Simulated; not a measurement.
## A frame of liquid (K,Li)2CO3 from 900 K (108 atoms): geometry optimisation

The cell holds 108 atoms: 18 C, 54 O, 14 K and 22 Li. Cell: a = 11.507 Å, b = 11.507 Å, c = 11.507 Å, α = 90.0°, β = 90.0°, γ = 90.0°. 14 K+, 22 Li+, 18 CO3 2- placed at random, at 1.94 g/cm^3; overlaps pushed apart, then 10 ps at 1300 K with harmonic planar carbonate ions with charges +1 on C and -1 on O; Joung-Cheatham ions (J. Phys. Chem. B 112, 9020 (2008)); charges of ions scaled by 0.8. Snapshot after 20 ps at 900 K and fixed volume. The density is a measured one.; then relaxed.

| Property | Result |
| --- | --- |
| method | Kohn-Sham DFT, PBE, PAW (set soft_2), plane waves |
| program | unnamed code |
| settings of one run | cutoff 420 eV, 1×1×1 k-mesh, fixed occupations, threads 4, repeats 1×1×1 |
| cost | 4 runs, 5.4 min in all on 4 threads of Intel Xeon 6975P-C (Granite Rapids), shared host (the runs of this entry) |
| notes | One k-point samples the zone, so gaps and level spacings can miss the band edges. The program’s warnings: xc potential rough in thin density. Between filled and empty levels lie 3.63 eV (at Γ alone); a semilocal functional tends to put such gaps too low. In a disordered cell it changes from sample to sample and from frame to frame. Only the Γ point is sampled, in a cell whose shortest periodic width is 12 Å. |
| energy change in the relaxation | -210 meV/atom |
| r.m.s. displacement | 0.923 Å |
| largest displacement | 2.672 Å |
| free energy per atom | -567.1638 eV/atom |
| pressure | -0.1283 GPa |
| r.m.s. force component | 0.00555 eV/Å |
| spacing of highest filled and lowest empty level | 3.632 eV |
| wall time of the 4 DFT runs | 5.4 min |

Relaxation lowers the energy by 210 meV/atom and moves atoms by 0.92 Å r.m.s.; the r.m.s. force component goes from 2.2 to 0.0056 eV/Å, the pressure goes from 5.4 to -0.13 GPa, and the gap from 2.52 to 3.63 eV. By the final cutoffs 50 of 249 bonded pairs parted and 39 joined. From the first step to the last the energy fell by 22.678 eV, and the largest move was 2.67 Å (K81).

[Hosts, paths, dates, database ids (printed as entryN), source tags and the programs' standing remarks are cut or masked in the printed files.]
